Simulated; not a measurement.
# Charge state +2 of Ba_Ca-F_O in CaO (Fm-3m), part 2 of 2

One charge state (+2) of a complex in CaO (Fm-3m), run in a cell of 54 host atoms with 1 Ca and 1 O taken out and 1 Ba and 1 F put in.

Plane-wave PAW DFT, r2SCAN; relaxation and single points of a defect supercell at fixed charge in a uniform background.

So far: Set-up; Relaxation, r2SCAN.

## 3. Single point

Level of this step: plane-wave PAW DFT, r2SCAN; single point of a charged defect supercell on the structure relaxed with r2SCAN; PAW set soft_1.

Defect states can disperse in a cell of this size, so the energy is taken again at a 2×2×2 shifted mesh, on the relaxed structure. This run also reports how far each state near the gap is spread, and the spin density at the nuclei.

The sampling is now a 2×2×2 shifted mesh.

File qp2_M1.point/input.yaml:

```yaml
crystal:
  checkpoint: "../qp2_M1.relax.run"
  host: checkpoint
total_charge: 2
basis:
  ecutwfc: 500
  xc_grid: 2
hamiltonian:
  xc: r2scan
  pseudopotentials: { kind: paw, paw: { folder: soft_1 } }
kpoints:
  mp_grid: { grid: [2, 2, 2], shift: [0.5, 0.5, 0.5] }
magnetization:
  spin_polarized: true
  initial_magnetization: 1
  spin_locking: { lock_magnetization: hard }
scf:
  occupations: { method: fermi_dirac, width: 0.01 }
  max_iter: 80
output:
  forces: true
  eigenvalues: true
  charged_corrections:
    epsilon: 3.85
    static_epsilon: 16.67
    defect_position: [0.583333, 0.583333, 0.416667]
  eigenstates: { localisation: true }
  populations: true
  efg: {}
checkpoint:
  read: "../qp2_M1.relax.run"
  write: "../qp2_M1.point.run"
  compress: false
  write_wavefunctions: false
  write_every: 100000
```

The run is started by

```sh
> dft run input.yaml --threads 4 --pin off --max-ram 15073MiB --backend cpu --events-out ev --progress --plain --runs-dir out
```

Numbers of over 12 decimals in the logs are rounded to 6 here.

The log of the run:

```text
[...]
crystal.checkpoint: the structure is that of <dir>, a `relax` run, at its step 9: its result, under r2scan at a charge of 2 e; 54 atoms read, 0 with a starting moment; crystal.structure_sha256 for this input is
Ba: output.efg is read without spin–orbit coupling, which moves field gradients at and beside such atoms by some per cent and up to a factor of two; PAW files take it under magnetization.noncollinear and magnetization.spin_orbit
[...]
Crystal: 54 atoms, lattice volume = 744.345 Å³
Basis set: ecut = 500 eV, 18883 PW (Γ), exchange–correlation on 150×150×150 points (8 copies of the dense FFT grid, shifted against one another)
Bands: 270, of which v1, the nominal top of the filled ones, is band 216 counted from 1 (215 counted from 0)
Symmetry: 1 space group operations
[...]
k-points: 4 of 8 (time reversal used)
[...]
Stability of the state it starts from, as read at its close in the collinear treatment: not read, because the mixer in use, unlike msr1, does not test its closes by its own steps (another_mixer); its run was given moments
Starting moments: Σ|m| = 1 μB on 54 of 54 sites; this step starts from the density that it was given
[...]
SCF iter   1: F=—  HF=-69040.786757 eV  |F-HF|=—  |Δ(HF+E_count)|=         —  Δρ=2.16e-3 (↑3.49e-4 ↓2.16e-3)  dr2=4.12e-2  dr2_τ=5.88e-4  dr2_m=8.10e-3  M=1.000 μB ∫|m|=1.195 μB  β_m=1.20  ethr=9.33e-6  ⟨swp⟩=14.4  Hψ=19499  notcnv=0  defer=95
[...]
spin=Collinear: Kerker preconditioning applied to the charge; magnetization (m = ρ↑ − ρ↓) channel mixes plain (no charge-response kernel on spin).
SCF iter   2: F=—  HF=-69040.787331 eV  |F-HF|=—  |Δ(HF+E_count)|=   5.74e-4  Δρ=1.09e-3 (↑7.22e-4 ↓1.09e-3)  dr2=3.41e-2  dr2_τ=8.56e-5  dr2_m=3.55e-4  M=1.000 μB ∫|m|=1.190 μB  β_m=1.20  ethr=9.33e-6  ⟨swp⟩=2.0  Hψ=4050  notcnv=0  defer=385  κ⁻¹=1.0e0(r=1)
[...]
SCF iter  14: F=-69040.789488 eV  HF=-69040.789488 eV  |F-HF|=6.32e-9  |Δ(HF+E_count)|=   1.26e-8  Δρ=6.82e-7 (↑6.70e-7 ↓6.82e-7)  dr2=6.38e-9  dr2_τ=1.70e-10  dr2_m=8.20e-11  M=1.000 μB ∫|m|=1.183 μB  ethr=4.44e-12  ⟨swp⟩=2.2  Hψ=3887  notcnv=0
SCF 1 converged in 14 iterations: F = -69040.789488 eV  dr2 = 6.38e-9
[...]
this state was not tested for a lower state beside it, because the mixer in use, unlike msr1, does not test its closes by its own steps (another_mixer; see scf.mixing.algorithm and scf.lower_state_search)
SCF converged after 14 iterations
Magnetization: 1.0000 μB (216.0000 up, 215.0000 down)
Absolute magnetization: 1.1847 μB (∫|ρ↑−ρ↓|, with the PAW one-centre terms)
[...]
Per-site moments (μB) at R_I (Å): [(-0.000587904, 0.946282), (0.041792, 0.974536), (-0.000657571, 0.989067), [... 51 left out ...]
Free energy (F): -69040.789488 eV
[...]
Internal energy: -69040.782252 eV  (E = F + TS)
E sigma→0 (E₀):  -69040.785870 eV
Entropy (-TS):   -0.007236 eV (-0.134 meV/atom)
Fermi energy:    7.582864 (↑ 9.790592, ↓ 7.582864) eV
[...]
--- Forces (eV/Å), atoms counted from 1 ---
  atom   1  Ca    -0.00584694    -0.00007109     0.02228141
  atom   2  O      0.00307319     0.00478060    -0.01014023
  [... 25 atoms left out ...]
  atom  28  F      0.00039689     0.00175231     0.02633269
  [... 3 atoms left out ...]
  atom  32  O     -0.05177657     0.05557244    -0.00890763
  atom  33  Ca    -0.00708297     0.00479864    -0.02604558
  atom  34  O     -0.05052678     0.05060250    -0.01334107
  atom  35  Ca    -0.00769339     0.00747214    -0.02642526
  [... 8 atoms left out ...]
  atom  44  O      0.05361121    -0.05235191    -0.01114476
  atom  45  Ca     0.00435767    -0.00741698    -0.02570268
  atom  46  O      0.04956328    -0.04831358    -0.01618346
  atom  47  Ca     0.00758793    -0.00634459    -0.02694223
  [... 3 atoms left out ...]
  atom  51  Ba    -0.00231392    -0.00542953     0.03820153
  [... 3 atoms left out ...]
  max |Σ_I F_I| component: 4.44e-2 eV/Å
--- PAW observables at the nuclei: V_zz in 10²¹ V/m², potentials from the cell's mean, atoms counted from 1 ---
  [... 54 lines on atoms farther from the defect left out ...]
  atom  28  F  V_zz =    -2.143311   η = 0.0273   by run symmetry: allowed
            electrostatic potential = -739.244351 V   contact ρ = 3126.661058 e/Å³   contact ρ_s (e/Å³): all electrons -0.002285, valence -0.002262
  [... 6 lines on atoms farther from the defect left out ...]
  atom  32  O  V_zz =    +1.543466   η = 0.3121   by run symmetry: allowed
[...]
atom  33  Ca V_zz =    +3.048111   η = 0.1375   by run symmetry: allowed
[...]
atom  34  O  V_zz =    +1.498300   η = 0.2888   by run symmetry: allowed
[...]
atom  35  Ca V_zz =    +3.051634   η = 0.1334   by run symmetry: allowed
[...]
atom  44  O  V_zz =    +1.547326   η = 0.3114   by run symmetry: allowed
[...]
atom  45  Ca V_zz =    +3.045313   η = 0.1362   by run symmetry: allowed
[...]
atom  46  O  V_zz =    +1.483247   η = 0.2952   by run symmetry: allowed
[...]
atom  47  Ca V_zz =    +3.049229   η = 0.1304   by run symmetry: allowed
[...]
atom  51  Ba V_zz =    +3.502375   η = 0.4677   by run symmetry: allowed
[...]
--- Charged-cell corrections in eV (Makov–Payne, q = +2.000 e, ε = 3.850 of the electrons, 16.670 with the ions) ---
[...]
E_corr1          = +2.383980  (monopole, q²α_M/2εL)
  F Makov-Payne    = n/a  (the rows are of the electrons' constant alone; dft place-levels tells what screens the charge)
[...]
--- Band table (eV; the first three rows and the last of 8) ---
[...]
[... further k-points left out ...]
--- Löwdin populations: 54 sites ---
  site symbol       q [e]    m [muB]
     0     Ca      8.3259    -0.0007
     1      O      7.3385     0.0445
  [... 25 atoms left out ...]
    27      F      7.7669    -0.0000
  [... 3 atoms left out ...]
    31      O      7.2938     0.1435
    32     Ca      8.3223    -0.0011
    33      O      7.2942     0.1428
    34     Ca      8.3223    -0.0011
  [... 8 atoms left out ...]
    43      O      7.2937     0.1437
    44     Ca      8.3224    -0.0011
    45      O      7.2945     0.1422
    46     Ca      8.3224    -0.0011
  [... 3 atoms left out ...]
    50     Ba      8.1256     0.0241
  [... 3 atoms left out ...]
  spilling = 0.017772 (of n_electrons = 431.000000)
```

The job ended after 4.2 min (4 threads of Arm Neoverse V2, shared host; peak memory 5.4 GiB; 17 min of CPU time).

Under r2SCAN at a 2×2×2 shifted mesh the largest force component on this structure is 0.06 eV/Å.

From eigenstates.tsv, first k-point; energies on the run's zero. The participation number counts the atoms that a state is spread over, of 54; bands count from 0.

| spin | band | energy (eV) | occupation | participation | largest share on | share |
| --- | --- | --- | --- | --- | --- | --- |
| down | 208 | 7.316 | 1.00 | 24.6 | O12 | 0.06 |
| down | 209 | 7.336 | 1.00 | 18.7 | O52 | 0.11 |
| down | 210 | 7.345 | 1.00 | 20.8 | O8 | 0.08 |
| down | 211 | 7.452 | 1.00 | 21.8 | O54 | 0.08 |
| down | 212 | 7.550 | 0.97 | 9.9 | O32 | 0.15 |
| down | 213 | 7.554 | 0.95 | 19.5 | O8 | 0.08 |
| down | 214 | 7.604 | 0.10 | 27.0 | O52 | 0.05 |
| down | 215 | 7.637 | 0.00 | 15.9 | O32 | 0.11 |
| down | 216 | 12.238 | 0.00 | 38.7 | Ba51 | 0.08 |
| down | 217 | 12.297 | 0.00 | 37.2 | Ba51 | 0.09 |
| down | 218 | 12.325 | 0.00 | 39.7 | Ba51 | 0.07 |
| up | 210 | 7.274 | 1.00 | 27.3 | O2 | 0.06 |
| up | 211 | 7.284 | 1.00 | 19.8 | O52 | 0.10 |
| up | 212 | 7.292 | 1.00 | 22.0 | O8 | 0.08 |
| up | 213 | 7.427 | 1.00 | 21.4 | O54 | 0.08 |
| up | 214 | 7.540 | 1.00 | 24.2 | O52 | 0.06 |
| up | 215 | 7.540 | 1.00 | 19.6 | O20 | 0.08 |
| up | 216 | 12.237 | 0.00 | 38.6 | Ba51 | 0.08 |
| up | 217 | 12.295 | 0.00 | 36.9 | Ba51 | 0.09 |
| up | 218 | 12.323 | 0.00 | 39.4 | Ba51 | 0.08 |
| up | 219 | 12.781 | 0.00 | 42.3 | Ba51 | 0.04 |
| up | 220 | 12.795 | 0.00 | 42.9 | Ba51 | 0.04 |

Löwdin populations of the atoms near the centre, and their excess over far atoms of the same element, which can also hold differences between inequivalent host sites (the log counts sites from 0):

| atom | distance from the centre (Å) | electrons | excess |
| --- | --- | --- | --- |
| Ba51 | 1.21 | 8.126 | - |
| F28 | 1.40 | 7.767 | - |
| O34 | 2.78 | 7.294 | -0.053 |
| Ca35 | 2.79 | 8.322 | -0.008 |
| O32 | 2.79 | 7.294 | -0.053 |
| Ca33 | 2.79 | 8.322 | -0.008 |
| O46 | 2.79 | 7.295 | -0.053 |
| Ca47 | 2.80 | 8.322 | -0.008 |

The largest moments in the atoms' spheres: O44 0.13, O32 0.13, O34 0.13, O46 0.13, O6 0.06, O2 0.04 μB.

Contact couplings A = (2/3) μ0 ge μB gN μN ρs / (2S h), for each element's most abundant magnetic isotope:

| atom | isotope | distance from the centre (Å) | contact spin density (e/Å³) | A (MHz) |
| --- | --- | --- | --- | --- |
| Ba51 | 137Ba | 1.21 | -0.258 | -19.1 |
| O44 | 17O | 2.80 | 0.128 | -11.5 |
| O32 | 17O | 2.79 | 0.128 | -11.5 |
| O34 | 17O | 2.78 | 0.127 | -11.4 |
| O46 | 17O | 2.79 | 0.127 | -11.4 |
| O6 | 17O | 5.99 | 0.0547 | -4.9 |
| O2 | 17O | 5.49 | 0.0369 | -3.3 |
| O4 | 17O | 5.49 | 0.0357 | -3.2 |
| O48 | 17O | 5.49 | 0.0267 | -2.4 |
| O36 | 17O | 5.49 | 0.0266 | -2.4 |

From the caveats of place-levels on the r2SCAN run of this state at a 2×2×2 shifted mesh, each cut to its opening words:

- charge +2 (1 μB): it parts from the run at its places by a charge that spreads by about 2.7 Å along one vector (1.4 Å or more is wide), by its potential at epsilon 3.85, taken [...]
- charge +2 (1 μB): a band-filling correction moves a carrier to the host's band edge, which changes its energy by -0.348 eV
- charge +2 (1 μB): its alignment with the host at atomic sites is doubtful: the cell is too small to show whether the defect's potential has decayed: take a larger one
- charge +2 (1 μB): the far atoms show a dipole or second moment of the defect's charge, for which the correction takes or leaves out 1.545 eV: further moments aren't read, and [...]
- charge +2 (1 μB): flagged: stability check not made

## 4. What came out

* charge: +2
* total moment: 1.00 μB, locked in the input
* energy gained in the first finished relaxation of this state as set up: 1.70 eV, from the randomly displaced start
* largest displacement from the ideal sites: 0.20 Å
* atoms nearest to the centre: Ba 1.21, F 1.40, O 2.78, Ca 2.79, O 2.79, Ca 2.79, O 2.79, Ca 2.80, O 2.80, Ca 2.80 Å
* states at the filling edge: filled in part
* largest moment in an atom's sphere: 0.13 μB on O44; 3 others come within a tenth of that

In words: At charge +2 the cell relaxes by 1.70 eV from its start (a figure that depends in part on that start) in its first finished relaxation; after the last one (r2SCAN) atoms stand up to 0.20 Å from the ideal sites. place-levels (r2SCAN) holds charge +2 at 1 μB, and puts (+2/+1) at 0.00 eV (with band filling) above the valence top, with a gap of 4.20 eV. The energy fell by 1.704 eV from the randomly displaced start; against the sites as typed, F28 ends farthest off, by 0.20 Å, once the mean shift is taken out. Against a neutral run at the same places, place-levels reads the difference in charge as wide (2.72 Å where it is widest against the cell, wide from 1.44 Å); the carrier so read can be that of either run. Under r2SCAN at a 2×2×2 shifted mesh, some levels at the filling edge are filled in part, under a smearing of 0.01 eV. Under r2SCAN at a 2×2×2 shifted mesh, the place-levels run that reads this state adds a band-filling term of -0.35 eV, which it does where it finds carriers beyond a band edge of the host. Under r2SCAN the spin or a carrier reads as spread out; as far as it is, those hyperfine couplings shrink as the cell grows and aren't those of a centre alone. Limits: r2SCAN makes the gap too small and tends to spread out bound carriers; spin–orbit coupling, which can matter with heavy atoms, is left out.

[Logs are printed without paths, hosts, clocks, repeated set-up lines and the standing remarks that a program may print on its own settings, such as how far it seeks lower states.]

[Hosts, paths, dates, database ids (printed as entryN), source tags and the programs' standing remarks are cut or masked in the printed files.]

[A defect's name tells the site on which it was built; relaxed atoms can leave that site.]

[For some hosts the program warned that the k-mesh of the response run may be too coarse for force constants and the static dielectric constant; such warnings are not shown here.]
